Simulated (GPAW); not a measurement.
# Cost against accuracy in the optics of SiO2 (Stishovite)

Aim: to see which settings the spectrum of SiO2 (Stishovite) depends on, and what each costs.

Calculated with GPAW 26.7.0; DFT, PBE, plane-wave PAW (GPAW data sets), scalar-relativistic, RPA, optical limit.

Most raw output is cut from this account.

## (1) Set-up

Symmetry: P4_2/mnm, No. 136, tetragonal system. The conventional cell has a = 4.177 Å, b = 4.177 Å, c = 2.665 Å, α = 90.00°, β = 90.00°, γ = 90.00°. Nearest to Si lie 6 O at 1.76 to 1.81 Å. Nearest to O lie 3 Si at 1.76 to 1.81 Å. Farther neighbours and most contacts between anions are not listed.

Coordinates:

```xyz
6
Lattice="4.1773 0.0000 0.0000 0.0000 4.1773 0.0000 0.0000 0.0000 2.6652" Properties=species:S:1:pos:R:3 pbc="T T T"
Si    2.0886    2.0886    1.3326
Si    0.0000    0.0000    0.0000
O     3.3665    0.8108    1.3326
O     2.8995    2.8995    0.0000
O     0.8108    3.3665    1.3326
O     1.2778    1.2778    0.0000
```

## (2) Bands for the response

The response needs many more empty bands than the density does.

This step: DFT, PBE, plane-wave PAW (GPAW data sets), scalar-relativistic, bands at fixed density (GPAW 26.7.0).

nscf.py reads:

```python
from ase.dft.bandgap import bandgap
from gpaw import GPAW, FermiDirac

calc = GPAW('gs.gpw').fixed_density(kpts={'size': (8, 8, 12), 'gamma': True}, nbands=49, convergence={'bands': 43},
                                    occupations=FermiDirac(0.001), txt='nscf.txt')
print('gap (eV)', bandgap(calc, output=None)[0])
print('direct gap (eV)', bandgap(calc, direct=True, output=None)[0])
print('top band over the Fermi level (eV)', min(calc.get_eigenvalues(kpt=k)[42] for k in range(len(calc.get_ibz_k_points()))) - calc.get_fermi_level())
calc.write('full.gpw', mode='all')
```

Run with:

```console
OMP_NUM_THREADS=1 python nscf.py
```

Run time: 3.5 min. Hardware: 1 thread of Arm Neoverse V1, shared host; peak memory 0.36 GiB.

Numbers from this step:

```
gap on the k-mesh      : 5.661 eV
direct gap on the mesh : 5.661 eV
```

## (3) Dielectric function, RPA

Transitions between filled and empty bands, summed over the zone, give the optical response, so mesh, band count and broadening shape it.

The induced potential is part of this response.

This step: DFT, PBE, plane-wave PAW (GPAW data sets), scalar-relativistic, RPA, optical limit (GPAW 26.7.0).

df.py reads:

```python
from gpaw.response.df import DielectricFunction

df = DielectricFunction('full.gpw', frequencies={'type': 'nonlinear', 'domega0': 0.03, 'omega2': 8},
                        ecut=70,
                        eta=0.12,
                        nbands=43,
                        txt='df.txt')
for direction in ['x', 'z']:
    df.get_dielectric_function(xc='RPA', direction=direction, filename=f'df_{direction}.csv')
```

Run with:

```console
OMP_NUM_THREADS=1 python df.py
```

Elapsed: 33 s, on 1 thread; peak memory 0.31 GiB.

Read-outs, printed or worked out from the files:

| Item | Value |
| --- | --- |
| electronic dielectric constant ε∞, mean over x, y and z (by symmetry where fewer were run) | 3.260 |

Values under the direct gap are tails of Lorentzian lines. The Im ε by photon energy; read off at these points:

| photon energy (eV) | E ∥ x | E ∥ z |
| --- | --- | --- |
| 0.000 | 0 | 0 |
| 0.250 | 7.5e-4 | 7.6e-4 |
| 0.500 | 0.00150 | 0.00153 |
| 0.750 | 0.00225 | 0.00231 |
| 1.000 | 0.00303 | 0.00310 |
| 1.250 | 0.00382 | 0.00390 |
| 1.500 | 0.00464 | 0.00473 |
| 1.750 | 0.00549 | 0.00558 |
| 2.000 | 0.00637 | 0.00646 |
| 2.250 | 0.00730 | 0.00737 |
| 2.500 | 0.00829 | 0.00833 |
| 2.750 | 0.00934 | 0.00934 |
| 3.000 | 0.0105 | 0.0104 |
| 3.250 | 0.0117 | 0.0115 |
| 3.500 | 0.0130 | 0.0128 |
| 3.750 | 0.0145 | 0.0141 |
| 4.000 | 0.0162 | 0.0155 |
| 4.250 | 0.0181 | 0.0170 |
| 4.500 | 0.0202 | 0.0187 |
| 4.750 | 0.0228 | 0.0206 |
| 5.000 | 0.0259 | 0.0227 |
| 5.250 | 0.0297 | 0.0250 |
| 5.500 | 0.0349 | 0.0277 |
| 5.750 | 0.0429 | 0.0308 |
| 6.000 | 0.0599 | 0.0345 |
| 6.250 | 0.0932 | 0.0393 |
| 6.500 | 0.190 | 0.0454 |
| 6.750 | 0.292 | 0.0520 |
| 7.000 | 0.425 | 0.0640 |
| 7.250 | 0.565 | 0.0971 |
| 7.500 | 0.710 | 0.142 |
| 7.750 | 0.631 | 0.197 |
| 8.000 | 0.677 | 0.256 |
| 8.250 | 0.759 | 0.467 |
| 8.500 | 0.843 | 0.690 |
| 8.750 | 1.05 | 0.817 |
| 9.000 | 1.16 | 1.19 |
| 9.250 | 1.65 | 1.31 |
| 9.500 | 1.98 | 1.01 |
| 9.750 | 2.17 | 1.61 |
| 10.000 | 2.28 | 1.95 |
| 10.250 | 2.47 | 2.43 |
| 10.500 | 2.64 | 2.80 |
| 10.750 | 2.31 | 2.48 |
| 11.000 | 2.14 | 2.83 |
| 11.250 | 2.47 | 3.65 |
| 11.500 | 2.72 | 4.55 |
| 11.750 | 3.25 | 5.77 |
| 12.000 | 3.97 | 6.16 |
| 12.250 | 4.44 | 7.72 |
| 12.342 | 4.50 | 8.26 |
| 12.423 | 4.33 | 8.48 |
| 12.500 | 4.23 | 8.16 |
| 12.750 | 4.39 | 7.04 |
| 13.000 | 3.93 | 6.85 |
| 13.250 | 4.01 | 6.76 |
| 13.500 | 4.14 | 5.25 |
| 13.750 | 4.17 | 4.57 |

The Im ε (E ∥ x) has a distinct peak at 12.3 eV. 

## (4) ALDA kernel with scissors of 2 eV

ALDA on top of RPA lets exchange and correlation respond too.

This step: DFT, PBE, plane-wave PAW (GPAW data sets), scalar-relativistic, linear-response TDDFT with the ALDA kernel, optical limit (GPAW 26.7.0).

df.py: that of step 3 with these lines changed.

```diff
@@ -6,4 +6,5 @@
                         nbands=43,
+                        eshift=2,
                         txt='df.txt')
 for direction in ['x', 'z']:
-    df.get_dielectric_function(xc='RPA', direction=direction, filename=f'df_{direction}.csv')
+    df.get_dielectric_function(xc='ALDA', direction=direction, filename=f'df_{direction}.csv')
```

Run with:

```console
OMP_NUM_THREADS=1 python df.py
```

Elapsed: 38 s, on 1 thread; peak memory 0.57 GiB.

Numbers from this step:

```
electronic dielectric constant ε∞, mean over x, y and z (by symmetry where fewer were run) : 3.024
```

The runs together, line E ∥ x. Im ε, E ∥ x against photon energy; read off at these points:

| photon energy (eV) | base run | ALDA kernel with scissors of 2 eV |
| --- | --- | --- |
| 0.00 | 0 | 0 |
| 0.50 | 0.00150 | 9.6e-4 |
| 1.00 | 0.00303 | 0.00193 |
| 1.50 | 0.00464 | 0.00294 |
| 2.00 | 0.00637 | 0.00399 |
| 2.50 | 0.00829 | 0.00511 |
| 3.00 | 0.0105 | 0.00633 |
| 3.50 | 0.0130 | 0.00767 |
| 4.00 | 0.0162 | 0.00918 |
| 4.50 | 0.0202 | 0.0109 |
| 5.00 | 0.0259 | 0.0129 |
| 5.50 | 0.0349 | 0.0154 |
| 6.00 | 0.0599 | 0.0184 |
| 6.50 | 0.190 | 0.0224 |
| 7.00 | 0.425 | 0.0279 |
| 7.50 | 0.710 | 0.0370 |
| 8.00 | 0.677 | 0.0621 |
| 8.50 | 0.843 | 0.194 |
| 9.00 | 1.16 | 0.435 |
| 9.50 | 1.98 | 0.704 |
| 10.00 | 2.28 | 0.689 |
| 10.50 | 2.64 | 0.862 |
| 11.00 | 2.14 | 1.20 |
| 11.50 | 2.72 | 2.01 |
| 12.00 | 3.97 | 2.24 |
| 12.34 | 4.50 | 2.41 |
| 12.50 | 4.23 | 2.47 |
| 13.00 | 3.93 | 2.11 |
| 13.50 | 4.14 | 2.78 |

ε∞ goes from 3.26 to 3.02, at about the same cost with the bands' step included (this step alone took 38 s, against 33 s). Kernel and scissors change together here, so their effects are mixed.

## (5) What came out

```yaml
electronic_dielectric_constant_eps_infinity_mean_over_x_y_and_z_by_symmetry_where_fewer_were_run_rpa: 3.26
```

In words: ε∞ moves in “ALDA kernel with scissors of 2 eV” (-7 %). On the mesh the gap is 5.66 eV and the least direct gap 5.66 eV. In the base spectrum excitons and phonon-assisted transitions are missing; PBE gaps are as a rule too small, which pulls the onset down and ε∞ up. The sum runs over mesh points, so small or evenly spaced maxima can still be ripples of the mesh. In this version of GPAW the matrix elements of the optical limit are incomplete, which can lower ε − 1 by up to a tenth where first-row anions or d states rule, and shift it by more in d metals.

[Machine, clock and banner lines and Python warnings are left out of the logs.]

[Logs are printed without paths, hosts, clocks, repeated set-up lines and the standing remarks that a program may print on its own settings, such as how far it seeks lower states.]

[Hosts, paths, dates, database ids (printed as entryN), source tags and the programs' standing remarks are cut or masked in the printed files.]
